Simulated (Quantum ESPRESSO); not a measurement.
# The (001) face of SnS2 (6-atom slab): surface electronic structure, part 5 of 8

Aim: the bands that angle-resolved photoemission would see on the (001) face of SnS2 (6-atom slab), and the vacuum level.

Quantum ESPRESSO 7.5; DFT, PBE, plane waves, ultrasoft GBRV pseudopotentials, scalar-relativistic (the session's first sound run).

So far, gap on the k-mesh (eV): step 2 (the crystal that the slab is cut from: self-consistent run) 1.42.

## 6. Self-consistent run

The self-consistent run comes first.

Input file scf.in:

```
&control
  calculation = 'scf'
  prefix = 'pes'
  outdir = './tmp'
  pseudo_dir = './pp'
  tprnfor = .true.
/
&system
  ibrav = 0
  nat = 6
  ntyp = 2
  ecutwfc = 40.0
  ecutrho = 200.0
  occupations = 'smearing'
  nbnd = 35
  smearing = 'fd'
  degauss = 0.00147
/
&electrons
  conv_thr = 3.6e-08
  mixing_beta = 0.3
  electron_maxstep = 120
  mixing_mode = 'local-TF'
/
ATOMIC_SPECIES
S 32.0600 s_pbe_v1.4.uspp.F.UPF
Sn 118.7100 sn_pbe_v1.4.uspp.F.UPF
CELL_PARAMETERS angstrom
 3.638999790 0.000000000 0.000000000
 -1.819499890 3.151464790 0.000000000
 0.000000000 0.000000000 21.801997360
ATOMIC_POSITIONS crystal
S 0.666666670 0.333333330 0.705063290
Sn 0.000000000 0.000000000 0.636264570
S 0.333333330 0.666666670 0.567287400
S 0.666666670 0.333333330 0.432712600
Sn 0.000000000 0.000000000 0.363735430
S 0.333333330 0.666666670 0.294936710
K_POINTS automatic
12 12 1 0 0 0
```

Command:

```console
$ OMP_NUM_THREADS=1 mpirun -n 4 pw.x -nk 4 -in scf.in > scf.out
```

What it wrote:

```text
[banner, memory and clock lines left out]
Program PWSCF v.7.5 starts

          URL

     Message from routine setup:
     using ibrav=0 with symmetry is DISCOURAGED, use correct ibrav instead

     G-vector sticks info

     bravais-lattice index     =            0
     lattice parameter (alat)  =       6.8767  a.u.
     unit-cell volume          =    1687.2808 (a.u.)^3
     number of atoms/cell      =            6
     number of atomic types    =            2
     number of electrons       =        52.00
     number of Kohn-Sham states=           35
     kinetic-energy cutoff     =      40.0000  Ry
     charge density cutoff     =     200.0000  Ry
     scf convergence threshold =      3.6E-08
     mixing beta               =       0.3000
     number of iterations used =            8  local-TF  mixing
     Exchange-correlation=  SLA  PW   PBX  PBC
                           (   1   4   3   4   0   0   0)

     celldm(1)=   6.876713  celldm(2)=   0.000000  celldm(3)=   0.000000
     celldm(4)=   0.000000  celldm(5)=   0.000000  celldm(6)=   0.000000

     crystal axes: (cart. coord. in units of alat)
               a(1) = (   1.000000   0.000000   0.000000 )
               a(2) = (  -0.500000   0.866025   0.000000 )
               a(3) = (   0.000000   0.000000   5.991206 )

     reciprocal axes: (cart. coord. in units 2 pi/alat)
               b(1) = (  1.000000  0.577351 -0.000000 )
               b(2) = (  0.000000  1.154701  0.000000 )
               b(3) = (  0.000000 -0.000000  0.166911 )

     PseudoPot. # 1 for S  read from file:
     ./pp/s_pbe_v1.4.uspp.F.UPF
     Pseudo is Ultrasoft + core correction, Zval =  6.0
     Generated by new atomic code, or converted to UPF format
     Using radial grid of  907 points,  6 beta functions with:
                l(1) =   0
                l(2) =   0
                l(3) =   1
                l(4) =   1
                l(5) =   2
                l(6) =   2
     Q(r) pseudized with  8 coefficients,  rinner =    1.300   1.300   1.300
                                                       1.300   1.300

     PseudoPot. # 2 for Sn read from file:
     ./pp/sn_pbe_v1.4.uspp.F.UPF
     Pseudo is Ultrasoft + core correction, Zval = 14.0
     Generated by new atomic code, or converted to UPF format
     Using radial grid of  891 points,  6 beta functions with:
                l(1) =   0
                l(2) =   0
                l(3) =   1
                l(4) =   1
                l(5) =   2
                l(6) =   2
     Q(r) pseudized with  8 coefficients,  rinner =    1.350   1.350   1.350
                                                       1.350   1.350

     atomic species   valence    mass     pseudopotential
     S                 6.00    32.06000     S ( 1.00)
     Sn               14.00   118.71000     Sn( 1.00)

     12 Sym. Ops., with inversion, found

   Cartesian axes

     site n.     atom                  positions (alat units)
         1        S      tau(   1) = (   0.5000000   0.2886750   4.2241794  )
         2        Sn     tau(   2) = (   0.0000000   0.0000000   3.8119921  )
         3        S      tau(   3) = (  -0.0000000   0.5773500   3.3987357  )
         4        S      tau(   4) = (   0.5000000   0.2886750   2.5924703  )
         5        Sn     tau(   5) = (   0.0000000   0.0000000   2.1792139  )
         6        S      tau(   6) = (  -0.0000000   0.5773500   1.7670266  )

     number of k points=    19  Fermi-Dirac smearing, width (Ry)=  0.0015
                       cart. coord. in units 2pi/alat
        k(    1) = (   0.0000000   0.0000000   0.0000000), wk =   0.0138889
        k(    2) = (   0.0000000   0.0962251   0.0000000), wk =   0.0833333
        k(    3) = (   0.0000000   0.1924502   0.0000000), wk =   0.0833333
        k(    4) = (   0.0000000   0.2886753   0.0000000), wk =   0.0833333
        k(    5) = (   0.0000000   0.3849004   0.0000000), wk =   0.0833333
        k(    6) = (   0.0000000   0.4811254   0.0000000), wk =   0.0833333
        k(    7) = (   0.0000000  -0.5773505   0.0000000), wk =   0.0416667
        k(    8) = (   0.0833333   0.1443376   0.0000000), wk =   0.0833333
        k(    9) = (   0.0833333   0.2405627   0.0000000), wk =   0.1666667
        k(   10) = (   0.0833333   0.3367878   0.0000000), wk =   0.1666667
        k(   11) = (   0.0833333   0.4330129   0.0000000), wk =   0.1666667
        k(   12) = (   0.0833333   0.5292380   0.0000000), wk =   0.1666667
        k(   13) = (   0.1666667   0.2886753   0.0000000), wk =   0.0833333
        k(   14) = (   0.1666667   0.3849004   0.0000000), wk =   0.1666667
        k(   15) = (   0.1666667   0.4811254   0.0000000), wk =   0.1666667
        k(   16) = (   0.1666667   0.5773505   0.0000000), wk =   0.0833333
        k(   17) = (   0.2500000   0.4330129   0.0000000), wk =   0.0833333
        k(   18) = (   0.2500000   0.5292380   0.0000000), wk =   0.1666667
        k(   19) = (   0.3333333   0.5773505   0.0000000), wk =   0.0277778

     Dense  grid:    80693 G-vectors     FFT dimensions: (  32,  32, 192)

     Smooth grid:    57555 G-vectors     FFT dimensions: (  27,  27, 180)

     Initial potential from superposition of free atoms

     starting charge      49.9998, renormalised to      52.0000

     negative rho (up, down):  1.342E-04 0.000E+00
     Starting wfcs are   34 randomized atomic wfcs +    1 random wfcs

     per-process dynamical memory:    76.3 Mb

     Self-consistent Calculation

     iteration #  1     ecut=    40.00 Ry     beta= 0.30
     Davidson diagonalization with overlap
     ethr =  1.00E-02,  avg # of iterations =  7.0

     negative rho (up, down):  7.458E-05 0.000E+00

     total energy              =    -415.28232485 Ry
     estimated scf accuracy    <       1.04208371 Ry

     iteration #  2     ecut=    40.00 Ry     beta= 0.30
     Davidson diagonalization with overlap
     ethr =  2.00E-03,  avg # of iterations =  1.1

     negative rho (up, down):  3.167E-04 0.000E+00

     total energy              =    -414.87931376 Ry
     estimated scf accuracy    <       0.67624354 Ry

     iteration #  3     ecut=    40.00 Ry     beta= 0.30
     Davidson diagonalization with overlap
     ethr =  1.30E-03,  avg # of iterations =  2.0

     negative rho (up, down):  5.927E-04 0.000E+00

     total energy              =    -415.03145042 Ry
     estimated scf accuracy    <       0.02064997 Ry

     iteration #  4     ecut=    40.00 Ry     beta= 0.30
     Davidson diagonalization with overlap
     ethr =  3.97E-05,  avg # of iterations =  9.2

     negative rho (up, down):  2.291E-03 0.000E+00

[...]
estimated scf accuracy    <       0.00668945 Ry

     iteration #  6     ecut=    40.00 Ry     beta= 0.30
     Davidson diagonalization with overlap
     ethr =  1.29E-05,  avg # of iterations =  2.2

     negative rho (up, down):  2.797E-03 0.000E+00

     total energy              =    -415.02928435 Ry
     estimated scf accuracy    <       0.00022139 Ry

     iteration #  7     ecut=    40.00 Ry     beta= 0.30
     Davidson diagonalization with overlap
     ethr =  4.26E-07,  avg # of iterations =  6.2

     negative rho (up, down):  2.731E-03 0.000E+00

     total energy              =    -415.02930526 Ry
     estimated scf accuracy    <       0.00008880 Ry

     iteration #  8     ecut=    40.00 Ry     beta= 0.30
     Davidson diagonalization with overlap
     ethr =  1.71E-07,  avg # of iterations =  2.4

     negative rho (up, down):  1.050E-03 0.000E+00

     total energy              =    -415.02925704 Ry
     estimated scf accuracy    <       0.00005146 Ry

     iteration #  9     ecut=    40.00 Ry     beta= 0.30
     Davidson diagonalization with overlap
     ethr =  9.90E-08,  avg # of iterations =  6.3

     negative rho (up, down):  6.635E-04 0.000E+00

     total energy              =    -415.02927157 Ry
     estimated scf accuracy    <       0.00004206 Ry

     iteration # 10     ecut=    40.00 Ry     beta= 0.30
     Davidson diagonalization with overlap
     ethr =  8.09E-08,  avg # of iterations =  2.1

     negative rho (up, down):  1.383E-04 0.000E+00

     total energy              =    -415.02925203 Ry
     estimated scf accuracy    <       0.00002196 Ry

     iteration # 11     ecut=    40.00 Ry     beta= 0.30
     Davidson diagonalization with overlap
     ethr =  4.22E-08,  avg # of iterations =  5.8

     negative rho (up, down):  4.298E-05 0.000E+00

     total energy              =    -415.02925897 Ry
     estimated scf accuracy    <       0.00000334 Ry

     iteration # 12     ecut=    40.00 Ry     beta= 0.30
     Davidson diagonalization with overlap
     ethr =  6.41E-09,  avg # of iterations =  3.1

     negative rho (up, down):  1.649E-05 0.000E+00

     total energy              =    -415.02925908 Ry
     estimated scf accuracy    <       0.00000030 Ry

     iteration # 13     ecut=    40.00 Ry     beta= 0.30
     Davidson diagonalization with overlap
     ethr =  5.77E-10,  avg # of iterations =  4.8

     negative rho (up, down):  1.844E-05 0.000E+00

     total energy              =    -415.02925929 Ry
     estimated scf accuracy    <       0.00000013 Ry

     iteration # 14     ecut=    40.00 Ry     beta= 0.30
     Davidson diagonalization with overlap
     ethr =  2.59E-10,  avg # of iterations =  2.1

     negative rho (up, down):  3.147E-05 0.000E+00

     End of self-consistent calculation

          k = 0.0000 0.0000 0.0000 (  7091 PWs)   bands (ev):

   -20.3975 -20.3975 -20.3975 -20.3975 -20.3520 -20.3518 -20.3263 -20.3263
   -20.3263 -20.3263 -13.1293 -13.0396 -11.4637 -11.2774  -4.9310  -4.4001
    -1.0078  -0.0779  -0.0509  -0.0509  -0.0028  -0.0028   0.3126   0.3127
     0.3817   0.3817   2.7000   3.3288   4.3407   4.3613   5.8593   5.8593
     5.9859   5.9859   6.6295

          k = 0.0000 0.0962 0.0000 (  7116 PWs)   bands (ev):

   -20.4013 -20.4013 -20.3929 -20.3929 -20.3487 -20.3486 -20.3297 -20.3297
   -20.3265 -20.3264 -13.0515 -12.9622 -11.4038 -11.2206  -4.9185  -4.4312
    -1.0280  -0.6235  -0.5624  -0.2812  -0.2198  -0.1129   0.0526   0.1366
     0.3674   0.4474   3.0662   3.4646   4.7329   4.7727   5.7732   5.8592
     6.0216   6.1584   6.7677

          k = 0.0000 0.1925 0.0000 (  7176 PWs)   bands (ev):

   -20.4130 -20.4129 -20.3809 -20.3809 -20.3422 -20.3421 -20.3354 -20.3353
   -20.3261 -20.3261 -12.8221 -12.7341 -11.2368 -11.0638  -4.9251  -4.5738
    -1.8268  -1.5817  -0.9185  -0.7072  -0.6822  -0.6330  -0.5859   0.1172
     0.3566   0.4659   3.3085   3.4844   5.0983   5.3310   6.0617   6.2738
     6.3975   6.5565   7.0935

          k = 0.0000 0.2887 0.0000 (  7192 PWs)   bands (ev):

   -20.4312 -20.4311 -20.3677 -20.3677 -20.3507 -20.3506 -20.3235 -20.3234
   -20.3222 -20.3222 -12.4561 -12.3711 -11.0029 -10.8506  -5.1105  -4.9370
    -2.8104  -2.5130  -1.5407  -1.2431  -1.1431  -1.0624  -0.5463   0.1119
     0.2644   0.4028   2.8553   3.1535   5.2629   5.5328   6.5454   6.7209
     6.7925   6.9285   7.5578

          k = 0.0000 0.3849 0.0000 (  7224 PWs)   bands (ev):

[...]
6.8258   7.1234   7.2311

          k = 0.0000 0.4811 0.0000 (  7232 PWs)   bands (ev):

[...]
6.8052   6.9549   7.1750

          k = 0.0000-0.5774 0.0000 (  7242 PWs)   bands (ev):

[...]
6.7436   6.7843   7.1788

          k = 0.0833 0.1443 0.0000 (  7137 PWs)   bands (ev):

[...]
6.4145   6.4397   6.9900

          k = 0.0833 0.2406 0.0000 (  7182 PWs)   bands (ev):

[...]
6.6825   6.8125   7.4589

          k = 0.0833 0.3368 0.0000 (  7208 PWs)   bands (ev):

[...]
6.7178   7.0770   7.4241

          k = 0.0833 0.4330 0.0000 (  7240 PWs)   bands (ev):

[...]
6.7878   7.0308   7.2720

          k = 0.0833 0.5292 0.0000 (  7231 PWs)   bands (ev):

[...]
6.8292   6.8485   7.1153

          k = 0.1667 0.2887 0.0000 (  7211 PWs)   bands (ev):

[...]
6.7981   7.0860   7.8182

          k = 0.1667 0.3849 0.0000 (  7229 PWs)   bands (ev):

[...]
6.9619   7.2974   7.5526

          k = 0.1667 0.4811 0.0000 (  7224 PWs)   bands (ev):

[...]
6.9584   7.2368   7.4913

          k = 0.1667 0.5774 0.0000 (  7213 PWs)   bands (ev):

[...]
6.9390   7.2260   7.3678

          k = 0.2500 0.4330 0.0000 (  7237 PWs)   bands (ev):

[...]
7.4115   7.5378   8.1920

          k = 0.2500 0.5292 0.0000 (  7224 PWs)   bands (ev):

   -20.4339 -20.4338 -20.3931 -20.3931 -20.3448 -20.3448 -20.3210 -20.3210
   -20.2981 -20.2980 -10.9845 -10.9457 -10.6037 -10.5809  -6.3983  -6.3780
    -3.5830  -3.3503  -3.1517  -2.9190  -2.4662  -2.2877  -0.8023  -0.4045
    -0.1866   0.0436   2.7550   3.1400   5.9369   6.1883   6.6539   6.8554
     7.5463   7.7789   8.0866

          k = 0.3333 0.5774 0.0000 (  7221 PWs)   bands (ev):

   -20.4141 -20.4141 -20.4138 -20.4138 -20.3314 -20.3314 -20.3314 -20.3314
   -20.3003 -20.3002 -10.7225 -10.7225 -10.7043 -10.7043  -6.4999  -6.4606
    -3.3320  -3.3320  -3.0697  -3.0697  -2.8926  -2.7061  -0.6015  -0.6015
    -0.0745  -0.0745   2.7131   3.2231   6.0606   6.0607   6.8247   6.8247
     7.7329   8.0979   8.7504

     the Fermi energy is     1.0822 ev

!    total energy              =    -415.02925930 Ry
     estimated scf accuracy    <       0.00000001 Ry
     smearing contrib. (-TS)   =      -0.00000000 Ry
     internal energy E=F+TS    =    -415.02925930 Ry

     The total energy is F=E-TS. E is the sum of the following terms:
     one-electron contribution =   -1566.98166925 Ry
     hartree contribution      =     802.24135151 Ry
     xc contribution           =    -119.93214848 Ry
     ewald contribution        =     469.64320692 Ry

     convergence has been achieved in  14 iterations

     negative rho (up, down):  3.147E-05 0.000E+00

     Forces acting on atoms (cartesian axes, Ry/au):

     atom    1 type  1   force =     0.00000000   -0.00000000    0.00005450
     atom    2 type  2   force =    -0.00000000   -0.00000000   -0.00003101
     atom    3 type  1   force =     0.00000000    0.00000000    0.00573686
     atom    4 type  1   force =     0.00000000   -0.00000000   -0.00573686
     atom    5 type  2   force =     0.00000000    0.00000000    0.00003101
     atom    6 type  1   force =     0.00000000    0.00000000   -0.00005450

     Total force =     0.008114     Total SCF correction =     0.000218

     XML data file, charge density, pseudopotentials, collected wavefunctions

                                        0.00s GPU  (     395 calls)
```

Elapsed: 31 s, on 4 MPI ranks of Intel Xeon 6975P-C (Granite Rapids), shared host.

This step gave:

```
free energy       : -5646.7607 eV
Fermi energy      : 1.082 eV
gap on the k-mesh : 1.439 eV
```

## 7. Planar potential and vacuum level

pp.x writes the bare plus Hartree potential and average.x takes its planar mean, whose flat part in the vacuum is the vacuum level.

Input file pp.in:

```
&inputpp
  prefix = 'pes'
  outdir = './tmp'
  filplot = 'v.dat'
  plot_num = 11
/
```

Input file average.in:

```
1
v.dat
1.0
400
3
3.779
```

Command:

```console
$ OMP_NUM_THREADS=1 pp.x -in pp.in > pp.out
$ OMP_NUM_THREADS=1 average.x < average.in > average.out
```

What it wrote:

```text
[banner, memory and clock lines left out]
Program POST-PROC v.7.5 starts

          URL

     ./tmp/pes.save/

     IMPORTANT: XC functional enforced from input :
     Exchange-correlation= PBE
                           (   1   4   3   4   0   0   0)
     Any further DFT definition will be discarded
     Please, verify this is what you really want

     G-vector sticks info

     negative rho (up, down):  3.147E-05 0.000E+00

     Calling punch_plot, plot_num =  11
     Writing data to file  v.dat
     Message from routine chdens:
     namelist plot not found or invalid, exiting
```

Run time: 3.3 s. Hardware: 1 MPI rank.

This step gave:

* ionisation potential, upper face: 6.655 eV
* upper vacuum level less the lowest empty level (Kohn–Sham affinity): 5.216 eV
* ionisation potential, lower face: 6.655 eV

From the valence-band maximum. Table of planar mean, electrostatic potential by z:

```csv
z (Å),"planar mean, electrostatic potential (eV)"
0.0,6.66
0.5,6.66
1.0,6.66
1.5,6.66
2.0,6.66
2.5,6.65
3.0,6.65
3.5,6.65
4.0,6.63
4.5,6.56
5.0,6.20
5.5,4.48
6.0,-2.73
6.5,-8.73
7.0,-4.61
7.5,-8.78
8.0,-12.3
8.5,-6.86
9.0,-5.71
9.5,-8.34
10.0,0.0152
10.5,5.12
11.0,5.82
11.5,3.96
12.0,-4.01
12.5,-8.54
13.0,-4.40
13.5,-9.55
14.0,-12.0
14.5,-6.13
15.0,-6.44
15.5,-7.80
16.0,1.15
16.5,5.48
17.0,6.41
17.5,6.60
18.0,6.64
18.5,6.65
19.0,6.65
19.5,6.65
20.0,6.66
20.5,6.66
21.0,6.66
21.5,6.66
```

(Part 5 of 8 ends here.)

[Logs are printed without paths, hosts, clocks, repeated set-up lines and the standing remarks that a program may print on its own settings, such as how far it seeks lower states.]

[Hosts, paths, dates, database ids (printed as entryN), source tags and the programs' standing remarks are cut or masked in the printed files.]

[Maps of the electrostatic potential energy from the unnamed code leave out the sawtooth potential of an applied field or a dipole correction, so their vacuum need not be flat; work functions include it.]
